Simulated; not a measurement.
# Charge state −3 of V_Al in AlN (F-43m)

Wanted: the geometry of V_Al at charge −3 in AlN (F-43m), and the states that it brings. We take a cell of 54 host atoms with 1 Al taken out.

Main program and level: unnamed code; plane-wave PAW DFT, r2SCAN; relaxation and single points of a defect supercell at fixed charge in a uniform background.

### 1. The starting structure

The cell holds 53 atoms: 26 Al and 27 N. Its edges and angles: a = 9.269 Å, b = 9.269 Å, c = 9.269 Å, α = 60.0°, β = 60.0°, γ = 60.0°. It derives from AlN (space group F-43m). Nearest the centre at fractional (0.333, 0.667, 0.667): N34 at 1.89 Å, N30 at 1.89 Å, N18 at 1.89 Å, N35 at 1.89 Å, Al23 at 3.09 Å, Al31 at 3.09 Å, Al5 at 3.09 Å, Al13 at 3.09 Å. The cell carries charge −3.

Coordinates:

```xyz
53
Lattice="0.0000 6.5542 6.5542 6.5542 0.0000 6.5542 6.5542 6.5542 0.0000" Properties=species:S:1:pos:R:3 pbc="T T T"
Al    0.0000    0.0000    0.0000
N     1.0924    1.0924    1.0924
Al    2.1847    2.1847    0.0000
N     3.2771    3.2771    1.0924
Al    4.3695    4.3695    0.0000
N     5.4618    5.4618    1.0924
Al    2.1847    0.0000    2.1847
N     3.2771    1.0924    3.2771
Al    4.3695    2.1847    2.1847
N     5.4618    3.2771    3.2771
Al    6.5542    4.3695    2.1847
N     7.6466    5.4618    3.2771
Al    4.3695    0.0000    4.3695
N     5.4618    1.0924    5.4618
Al    6.5542    2.1847    4.3695
N     7.6466    3.2771    5.4618
Al    8.7389    4.3695    4.3695
N     9.8313    5.4618    5.4618
Al    0.0000    2.1847    2.1847
N     1.0924    3.2771    3.2771
Al    2.1847    4.3695    2.1847
N     3.2771    5.4618    3.2771
Al    4.3695    6.5542    2.1847
N     5.4618    7.6466    3.2771
Al    2.1847    2.1847    4.3695
N     3.2771    3.2771    5.4618
Al    4.3695    4.3695    4.3695
N     5.4618    5.4618    5.4618
Al    6.5542    6.5542    4.3695
N     7.6466    7.6466    5.4618
Al    4.3695    2.1847    6.5542
N     5.4618    3.2771    7.6466
Al    6.5542    4.3695    6.5542
N     7.6466    5.4618    7.6466
N     9.8313    7.6466    7.6466
Al    0.0000    4.3695    4.3695
N     1.0924    5.4618    5.4618
Al    2.1847    6.5542    4.3695
N     3.2771    7.6466    5.4618
Al    4.3695    8.7389    4.3695
N     5.4618    9.8313    5.4618
Al    2.1847    4.3695    6.5542
N     3.2771    5.4618    7.6466
Al    4.3695    6.5542    6.5542
N     5.4618    7.6466    7.6466
Al    6.5542    8.7389    6.5542
N     7.6466    9.8313    7.6466
Al    4.3695    4.3695    8.7389
N     5.4618    5.4618    9.8313
Al    6.5542    6.5542    8.7389
N     7.6466    7.6466    9.8313
Al    8.7389    8.7389    8.7389
N     9.8313    9.8313    9.8313
```

The host's dielectric constants go in as inputs: 4.64 for the electrons alone, 8.51 with the ions, computed on the host (DFPT, PBEsol, on the r2SCAN cell), and a cell off the functional's own equilibrium shifts the ionic part.

The cell's shortest repeat is 9.3 Å.

### 2. Geometry, r2SCAN

Each atom starts 0.05 Å or so off its site in a random direction: a symmetric start keeps its symmetry, and would miss off-centre moves and Jahn–Teller distortions. Forces are taken at one point at (¼, ¼, ¼). The cell holds 3 electrons more than the neutral one, with a uniform background that keeps it neutral on the whole.

qm3.relax/input.yaml reads:

```yaml
crystal:
  lattice:
    - [0.0, 6.55418986, 6.55418986]
    - [6.55418986, 0.0, 6.55418986]
    - [6.55418986, 6.55418986, 0.0]
  atoms:
    - { symbol: Al, position: [0.0, 0.0, 0.0] }
    - { symbol: "N", position: [0.08333333, 0.08333333, 0.08333333] }
    - { symbol: Al, position: [0.0, 0.0, 0.33333333] }
    - { symbol: "N", position: [0.08333333, 0.08333333, 0.41666667] }
    - { symbol: Al, position: [0.0, 0.0, 0.66666667] }
    - { symbol: "N", position: [0.08333333, 0.08333333, 0.75] }
    - { symbol: Al, position: [0.0, 0.33333333, 0.0] }
    - { symbol: "N", position: [0.08333333, 0.41666667, 0.08333333] }
    - { symbol: Al, position: [0.0, 0.33333333, 0.33333333] }
    - { symbol: "N", position: [0.08333333, 0.41666667, 0.41666667] }
    - { symbol: Al, position: [0.0, 0.33333333, 0.66666667] }
    - { symbol: "N", position: [0.08333333, 0.41666667, 0.75] }
    - { symbol: Al, position: [0.0, 0.66666667, 0.0] }
    - { symbol: "N", position: [0.08333333, 0.75, 0.08333333] }
    - { symbol: Al, position: [0.0, 0.66666667, 0.33333333] }
    - { symbol: "N", position: [0.08333333, 0.75, 0.41666667] }
    - { symbol: Al, position: [0.0, 0.66666667, 0.66666667] }
    - { symbol: "N", position: [0.08333333, 0.75, 0.75] }
    - { symbol: Al, position: [0.33333333, 0.0, 0.0] }
    - { symbol: "N", position: [0.41666667, 0.08333333, 0.08333333] }
    - { symbol: Al, position: [0.33333333, 0.0, 0.33333333] }
    - { symbol: "N", position: [0.41666667, 0.08333333, 0.41666667] }
    - { symbol: Al, position: [0.33333333, 0.0, 0.66666667] }
    - { symbol: "N", position: [0.41666667, 0.08333333, 0.75] }
    - { symbol: Al, position: [0.33333333, 0.33333333, 0.0] }
    - { symbol: "N", position: [0.41666667, 0.41666667, 0.08333333] }
    - { symbol: Al, position: [0.33333333, 0.33333333, 0.33333333] }
    - { symbol: "N", position: [0.41666667, 0.41666667, 0.41666667] }
    - { symbol: Al, position: [0.33333333, 0.33333333, 0.66666667] }
    - { symbol: "N", position: [0.41666667, 0.41666667, 0.75] }
    - { symbol: Al, position: [0.33333333, 0.66666667, 0.0] }
    - { symbol: "N", position: [0.41666667, 0.75, 0.08333333] }
    - { symbol: Al, position: [0.33333333, 0.66666667, 0.33333333] }
    - { symbol: "N", position: [0.41666667, 0.75, 0.41666667] }
    - { symbol: "N", position: [0.41666667, 0.75, 0.75] }
    - { symbol: Al, position: [0.66666667, 0.0, 0.0] }
    - { symbol: "N", position: [0.75, 0.08333333, 0.08333333] }
    - { symbol: Al, position: [0.66666667, 0.0, 0.33333333] }
    - { symbol: "N", position: [0.75, 0.08333333, 0.41666667] }
    - { symbol: Al, position: [0.66666667, 0.0, 0.66666667] }
    - { symbol: "N", position: [0.75, 0.08333333, 0.75] }
    - { symbol: Al, position: [0.66666667, 0.33333333, 0.0] }
    - { symbol: "N", position: [0.75, 0.41666667, 0.08333333] }
    - { symbol: Al, position: [0.66666667, 0.33333333, 0.33333333] }
    - { symbol: "N", position: [0.75, 0.41666667, 0.41666667] }
    - { symbol: Al, position: [0.66666667, 0.33333333, 0.66666667] }
    - { symbol: "N", position: [0.75, 0.41666667, 0.75] }
    - { symbol: Al, position: [0.66666667, 0.66666667, 0.0] }
    - { symbol: "N", position: [0.75, 0.75, 0.08333333] }
    - { symbol: Al, position: [0.66666667, 0.66666667, 0.33333333] }
    - { symbol: "N", position: [0.75, 0.75, 0.41666667] }
    - { symbol: Al, position: [0.66666667, 0.66666667, 0.66666667] }
    - { symbol: "N", position: [0.75, 0.75, 0.75] }
  host:
    repeats: [3, 3, 3]
    atoms:
      - { symbol: Al, position: [0.0, 0.0, 0.0] }
      - { symbol: "N", position: [0.25, 0.25, 0.25] }
total_charge: -3
basis:
  ecutwfc: 500
  xc_grid: 2
hamiltonian:
  xc: r2scan
  pseudopotentials: { kind: paw, paw: { folder: soft_1 } }
kpoints:
  mp_grid: { grid: [1, 1, 1], shift: [0.25, 0.25, 0.25] }
scf:
  occupations: { method: fixed }
  max_iter: 100
output:
  forces: true
  charged_corrections:
    epsilon: 4.64
    static_epsilon: 8.51
    defect_position: [0.333333, 0.666667, 0.666667]
relax:
  f_tol: 0.02
  max_steps: 80
  random_displacement: { amplitude: 0.05, seed: 6626 }
checkpoint:
  write: "../qm3.relax.run"
  compress: false
  write_wavefunctions: true
  write_every: 100000
```

On the command line:

```sh
$ dft run input.yaml --threads 4 --pin off --max-ram 7536MiB --backend cpu --events-out ev --progress --plain --runs-dir out
```

Numbers of over 12 decimals in the logs are rounded to 6 here.

The program printed:

```text
[... repeated set-up lines and file paths are left out, and long positions are rounded to six places ...]
Engine: dft, aarch64-unknown-linux-gnu
Pseudopotentials: kind: paw
Pseudopotential: Al, paw, valence charge 3, recommended cutoff 500 eV (meta_gga), soft_1/Al.paw
Pseudopotential: N, paw, valence charge 5, recommended cutoff 500 eV (meta_gga), soft_1/N.paw
Functional definition: r2SCAN
  parameter k0 = 0.174
  parameter k1 = 0.065
  parameter a1 = 4.9479
  exchange = r2scan_x(k0 = k0, k1 = k1, a1 = a1)
  correlation = r2scan_c
Crystal: 53 atoms, lattice volume = 563.102 Å³
Basis set: ecut = 500 eV, 14331 PW (Γ), exchange–correlation on 144×144×144 points (8 copies of the dense FFT grid, shifted against one another)
Bands: 161, of which v1, the nominal top of the filled ones, is band 108 counted from 1 (107 counted from 0)
Symmetry: 1 space group operations
k-points: 1
Non-local potential: Al, projectors of the file, l = 0: 2, l = 1: 2, l = 2: 1
Non-local potential: N, projectors of the file, l = 0: 2, l = 1: 2, l = 2: 1
PAW form: soft (Blöchl's): semilocal exchange-correlation on the pseudo side does not see the compensation charge
PAW frozen core: Al, regenerated for the run's functional (the file was generated under x = pbe(κ = 0.804, μ = 0.219515), c = pbe(β = 0.066725))
PAW frozen core: N, regenerated for the run's functional (the file was generated under x = pbe(κ = 0.804, μ = 0.219515), c = pbe(β = 0.066725))
PAW one-centre angular grid: Al, 302 points (default); XC on 160 Gauss nodes
PAW one-centre angular grid: N, 302 points (default); XC on 160 Gauss nodes
Initial density: superposition of atomic densities (chi_scale 0.1, normalization cell, long waves kept (reshape's long-wave potential 0.14 eV rms))
Initial wavefunctions: pseudopotential atomic-orbital guess
Functional: x = r2scan, c = r2scan; τ floored in thin density (d = 2e-4 eV/Å³)
SCF iter   1: F=—  HF=-24508.649570 eV  |F-HF|=—  |Δ(HF+E_count)|=         —  Δρ=1.21e-1  dr2=1.05e2  dr2_τ=1.32e1  ethr=3.10e-3  ⟨swp⟩=5.0  Hψ=530  notcnv=0  defer=49
preconditioner: auto → Resta (q_TF=auto, 2.326 Å⁻¹)  ε∞=3.4  [insulator: Δε(μ)=3.625 eV  Ē_g=14.990 eV  n_scr=112 (ndim 8)  ℏωp=23.0 eV  f_vac=0.000  ε∞_Penn≈3.4]
SCF iter   2: F=—  HF=-24485.794677 eV  |F-HF|=—  |Δ(HF+E_count)|=    2.29e1  Δρ=4.66e-2  dr2=8.33e0  dr2_τ=2.27e0  ethr=3.10e-3  ⟨swp⟩=4.0  Hψ=358  notcnv=0  defer=50
SCF iter   3: F=—  HF=-24487.959823 eV  |F-HF|=—  |Δ(HF+E_count)|=    2.17e0  Δρ=2.31e-2  dr2=2.09e0  dr2_τ=1.27e-1  ethr=3.10e-3  ⟨swp⟩=3.0  Hψ=252  notcnv=0  defer=50
SCF iter   4: F=—  HF=-24488.260017 eV  |F-HF|=—  |Δ(HF+E_count)|=   3.00e-1  Δρ=7.99e-3  dr2=4.23e-1  dr2_τ=6.28e-2  ethr=9.68e-4  ⟨swp⟩=2.0  Hψ=200  notcnv=0  defer=50
SCF iter   5: F=—  HF=-24488.181765 eV  |F-HF|=—  |Δ(HF+E_count)|=   7.83e-2  Δρ=1.48e-3  dr2=8.13e-3  dr2_τ=7.95e-4  ethr=1.96e-4  ⟨swp⟩=2.0  Hψ=256  notcnv=0  defer=51
SCF iter   6: F=—  HF=-24488.183899 eV  |F-HF|=—  |Δ(HF+E_count)|=   2.13e-3  Δρ=4.11e-4  dr2=1.11e-3  dr2_τ=7.37e-5  ethr=3.76e-6  ⟨swp⟩=2.0  Hψ=221  notcnv=0  defer=51
SCF iter   7: F=—  HF=-24488.183912 eV  |F-HF|=—  |Δ(HF+E_count)|=   1.29e-5  Δρ=1.63e-4  dr2=1.51e-4  dr2_τ=2.11e-5  ethr=5.14e-7  ⟨swp⟩=2.0  Hψ=212  notcnv=0  defer=51
SCF iter   8: F=-24488.183888 eV  HF=-24488.183889 eV  |F-HF|=1.64e-6  |Δ(HF+E_count)|=   2.28e-5  Δρ=3.24e-5  dr2=5.16e-6  dr2_τ=7.28e-7  ethr=4.63e-9  ⟨swp⟩=3.0  Hψ=573  notcnv=0
SCF 1 converged in 8 iterations: F = -24488.183888 eV  dr2 = 5.16e-6
  greatest PAW one-centre occupation: 0.804 electrons in one spin orbital (limit 2), on the N atom at site 34 (counted from 0), in its partial waves of l = 0
relax step   1: F+E_penalty+E_count = -24488.18388755 eV  Δ(F+E_penalty+E_count) = +0.000e0 eV  max|allowed force component| = 3.146e0 eV/Å  Δτ_max = 0.0000 Å  (8 SCF iters, dr2 threshold 1.00e-5 eV, accepted)
[... the SCF cycles and remarks between the steps are left out from here to the last step ...]
relax step   2: F+E_penalty+E_count = -24491.13199079 eV  Δ(F+E_penalty+E_count) = -2.948e0 eV  max|allowed force component| = 1.579e0 eV/Å  Δτ_max = 0.1561 Å  (6 SCF iters, dr2 threshold 1.00e-4 eV, accepted)
relax step   3: F+E_penalty+E_count = -24491.87527705 eV  Δ(F+E_penalty+E_count) = -7.433e-1 eV  max|allowed force component| = 3.168e-1 eV/Å  Δτ_max = 0.0673 Å  (6 SCF iters, dr2 threshold 1.00e-4 eV, accepted)
relax step   4: F+E_penalty+E_count = -24491.99097921 eV  Δ(F+E_penalty+E_count) = -1.157e-1 eV  max|allowed force component| = 3.941e-2 eV/Å  Δτ_max = 0.0584 Å  (6 SCF iters, dr2 threshold 6.27e-6 eV, accepted)
relax step   5: F+E_penalty+E_count = -24491.99012830 eV  Δ(F+E_penalty+E_count) = +8.509e-4 eV  max|allowed force component| = 3.994e-2 eV/Å  Δτ_max = 0.0134 Å  (6 SCF iters, rejected (line search))
SCF iter   1: F=—  HF=-24491.992115 eV  |F-HF|=—  |Δ(HF+E_count)|=         —  Δρ=3.02e-4  dr2=5.45e-4  dr2_τ=2.63e-3  ethr=2.54e-6  ⟨swp⟩=5.0  Hψ=325  notcnv=0  defer=50
SCF iter   2: F=—  HF=-24491.991955 eV  |F-HF|=—  |Δ(HF+E_count)|=   1.60e-4  Δρ=1.69e-4  dr2=1.73e-4  dr2_τ=2.85e-6  ethr=2.52e-7  ⟨swp⟩=2.0  Hψ=254  notcnv=0  defer=50
SCF iter   3: F=—  HF=-24491.991907 eV  |F-HF|=—  |Δ(HF+E_count)|=   4.72e-5  Δρ=5.32e-5  dr2=1.28e-5  dr2_τ=2.81e-6  ethr=8.03e-8  ⟨swp⟩=2.0  Hψ=197  notcnv=0  defer=49
SCF iter   4: F=—  HF=-24491.991671 eV  |F-HF|=—  |Δ(HF+E_count)|=   2.37e-4  Δρ=1.78e-5  dr2=1.08e-6  dr2_τ=8.94e-8  ethr=5.92e-9  ⟨swp⟩=2.0  Hψ=213  notcnv=0  defer=49
SCF iter   5: F=—  HF=-24491.991671 eV  |F-HF|=—  |Δ(HF+E_count)|=   7.69e-7  Δρ=4.92e-6  dr2=1.55e-7  dr2_τ=1.79e-8  ethr=5.00e-10  ⟨swp⟩=3.0  Hψ=198  notcnv=0  defer=49
SCF iter   6: F=-24491.991671 eV  HF=-24491.991671 eV  |F-HF|=9.71e-9  |Δ(HF+E_count)|=   1.18e-8  Δρ=1.60e-6  dr2=1.59e-8  dr2_τ=2.03e-9  ethr=4.63e-11  ⟨swp⟩=4.0  Hψ=466  notcnv=0
SCF 6 converged in 6 iterations: F = -24491.991671 eV  dr2 = 1.59e-8
relax step   6: F+E_penalty+E_count = -24491.99167144 eV  Δ(F+E_penalty+E_count) = -6.922e-4 eV  max|allowed force component| = 5.344e-3 eV/Å  Δτ_max = 0.0055 Å  (6 SCF iters, accepted)
NSCF: frozen V_eff on 1 k-points
the band table was solved once a step of the walk had ended and its energy, with any forces and stress, was formed, with the checks that follow a solve (953 applications of the Hamiltonian). They found nothing against the state; [...]
iter 1 solved again at ethr=7.41e-12 eV; its pass at ethr=3.10e-3 eV (dr2=1.60e-8 eV) is discarded
SCF iter   1: F=—  HF=-24491.991671 eV  |F-HF|=—  |Δ(HF+E_count)|=         —  Δρ=1.60e-6  dr2=1.59e-8  dr2_τ=2.03e-9  ethr=7.41e-12  ⟨swp⟩=1.0  Hψ=450  notcnv=0
SCF iter   2: F=-24491.991671 eV  HF=-24491.991671 eV  |F-HF|=4.37e-10  |Δ(HF+E_count)|=   2.94e-9  Δρ=5.52e-7  dr2=2.13e-9  dr2_τ=3.08e-10  ethr=7.37e-12  ⟨swp⟩=3.0  Hψ=360  notcnv=0
SCF 7 converged in 2 iterations: F = -24491.991671 eV  dr2 = 2.13e-9
NSCF: frozen V_eff on 1 k-points
the band table was solved once a step of the walk had ended and its energy, with any forces and stress, was formed, with the checks that follow a solve (652 applications of the Hamiltonian). They found nothing against the state; [...]
SCF converged after 2 iterations
Free energy (F): -24491.991671 eV
Harris-Foulkes:  -24491.991671 eV  (|F-HF|=4.37e-10)
Internal energy: -24491.991671 eV  (E = F + TS)
E sigma→0 (E₀):  -24491.991671 eV
Fermi energy:    8.122152 eV
--- Per-component energies (eV) ---
  E_band       = 261.508830
  E_kinetic    = 4283.158908
  E_local      = -5857.146502  (includes V_loc(G=0)·N_el)
  E_nonlocal   = 1175.375741
  E_hartree    = 2171.605938
  E_xc         = -2590.433882
  E_vxc        = -3187.323505  (∫ρ·V_xc dr)
  E_paw        = -15864.574159  (= ΣΔE_a)
  E_vpaw       = -666.399636  (= ΣTr[D̂ρ^β])
  E_aug_tail   = -0.000126  (compensation charges beyond the density's cutoff)
  E_vtau       = 170.632248  (kinetic-family band-sum trace: ∫τ·v_τ [+ j·A + Jᵃ·Aᵃ] dr)
  E_ewald      = -7807.616530
  E_core_change = -2.361060  (= ΣΔE_core)
  E_smearing   = -0.000000  (= −TS)
  E_closure    = 0.000000  (closes the sum)
  E_deformation_potential = -50.266822  (in the stress; not in F)
  Σ components = -24491.991671   (vs F -24491.991671, Δ=0.00e0)
--- Forces (eV/Å), atoms counted from 1 ---
  atom   1  Al     0.00065158     0.00057976     0.00000265
  atom   2  N     -0.00409727     0.00304683     0.00260593
  [... 2 atoms left out ...]
  atom   5  Al     0.00047658     0.00040673     0.00359818
  [... 7 atoms left out ...]
  atom  13  Al     0.00048770     0.00387304     0.00001247
  [... 4 atoms left out ...]
  atom  18  N      0.00174254     0.00031819     0.00090317
  [... 4 atoms left out ...]
  atom  23  Al    -0.00040096    -0.00167447    -0.00126630
  [... 1 atom left out ...]
  atom  25  Al     0.00323220     0.00020198    -0.00001157
  [... 4 atoms left out ...]
  atom  30  N      0.00093997     0.00124523     0.00004766
  atom  31  Al    -0.00129056    -0.00135369    -0.00169680
  [... 2 atoms left out ...]
  atom  34  N     -0.00000623     0.00035279     0.00119710
  atom  35  N      0.00303811     0.00321316     0.00354556
  [... 16 atoms left out ...]
  atom  52  Al    -0.00240856    -0.00021833    -0.00001984
  [... 1 atom left out ...]
  max |Σ_I F_I| component: 1.29e-2 eV/Å
--- Charged-cell corrections in eV (Makov–Payne, q = -3.000 e, ε = 8.510) ---
  F (periodic)     = -24491.991671  (uncorrected; the corrections below are reported, never added to it)
  E_corr1          = +2.663250  (monopole, q²α_M/2εL)
  F Makov-Payne    = -24489.328421  (F + E_corr1; no measured alignment; for a localised charge, not one spread in a band: unchecked)
  no potential alignment in this run, which stands beside a crystal: run the host's input off dft write-host-input, and read the two finished runs by dft place-levels (neither reads a slab, a wire or a sheet, whose cell leaves a vacuum)
--- Band table (eV) ---
  k-point 0: bands = ["-9.3811", "-8.6398", "-8.2872", "-8.2590", [... 153 left out ...] "17.6210", "17.6557", "18.1563", "18.4799"]
--- Relaxed structure (6 steps of the walk, 5 accepted, 0 SCFs on fresh bases) ---
  F+E_penalty+E_count = -24491.99167144 eV   max|allowed force component| = 5.344e-3 eV/Å
  atoms:
    - { symbol: Al, position: [0.000799, -0.001759, -0.001283] }
    - { symbol: N, position: [0.082768, 0.083246, 0.083727] }
    [... 2 atoms left out ...]
    - { symbol: Al, position: [0.002068, -0.007512, 0.669046] }
    [... 7 atoms left out ...]
    - { symbol: Al, position: [0.002066, 0.668560, -0.007015] }
    [... 4 atoms left out ...]
    - { symbol: N, position: [0.059181, 0.757728, 0.758227] }
    [... 4 atoms left out ...]
    - { symbol: Al, position: [0.335123, -0.007499, 0.668916] }
    [... 1 atom left out ...]
    - { symbol: Al, position: [0.335268, 0.335377, -0.007021] }
    [... 4 atoms left out ...]
    - { symbol: N, position: [0.424455, 0.392485, 0.758218] }
    - { symbol: Al, position: [0.335118, 0.668428, -0.006990] }
    [... 2 atoms left out ...]
    - { symbol: N, position: [0.424436, 0.757748, 0.392988] }
    - { symbol: N, position: [0.424551, 0.757874, 0.758382] }
    [... 16 atoms left out ...]
    - { symbol: Al, position: [0.659175, 0.668425, 0.668926] }
    [... 1 atom left out ...]
```

It took 45 s on 4 threads of Arm Neoverse V2, shared host; peak memory 1.1 GiB.

Relaxation path:

| step | energy less that of the first step (eV) | largest force component (eV/Å) |
| --- | --- | --- |
| 1 | 0.0000 | 3.1462 |
| 2 | -2.9481 | 1.5787 |
| 3 | -3.6914 | 0.3168 |
| 4 | -3.8071 | 0.0394 |
| 5 | -3.8062 | 0.0399 |
| 6 | -3.8078 | 0.0053 |

Relaxation step 5 was tried and not accepted.

The atoms that moved most (Å, from the sites as typed, ahead of the random displacement, the mean shift of all atoms taken out):

| atom | dx | dy | dz | length |
| --- | --- | --- | --- | --- |
| N35 | 0.108 | 0.107 | 0.107 | 0.186 |
| N18 | 0.106 | -0.104 | -0.104 | 0.181 |
| N30 | -0.104 | 0.106 | -0.103 | 0.181 |
| N34 | -0.103 | -0.104 | 0.106 | 0.180 |
| Al52 | 0.027 | -0.034 | -0.034 | 0.055 |
| Al23 | -0.033 | 0.027 | -0.033 | 0.055 |
| Al5 | -0.033 | 0.030 | -0.032 | 0.054 |
| Al25 | -0.032 | -0.033 | 0.030 | 0.054 |

The largest force component ends at 0.0053 eV/Å, within the tolerance of 0.02 eV/Å. The energy fell by 3.81 eV, counted from the randomly displaced start.

The atoms nearest to the centre after the run:

| atom | distance (Å) |
| --- | --- |
| N34 | 2.071 |
| N35 | 2.075 |
| N18 | 2.075 |
| N30 | 2.075 |
| Al52 | 3.039 |
| Al23 | 3.039 |
| Al31 | 3.041 |
| Al21 | 3.043 |
| Al50 | 3.044 |
| Al5 | 3.045 |
| Al46 | 3.046 |
| Al13 | 3.048 |
| Al25 | 3.048 |
| Al33 | 3.048 |
| Al29 | 3.050 |
| Al17 | 3.050 |

(Continued in part 2 of 2.)

[Logs are printed without paths, hosts, clocks, repeated set-up lines and the standing remarks that a program may print on its own settings, such as how far it seeks lower states.]

[Hosts, paths, dates, database ids (printed as entryN), source tags and the programs' standing remarks are cut or masked in the printed files.]

[A defect's name tells the site on which it was built; relaxed atoms can leave that site.]

[For some hosts the program warned that the k-mesh of the response run may be too coarse for force constants and the static dielectric constant; such warnings are not shown here.]
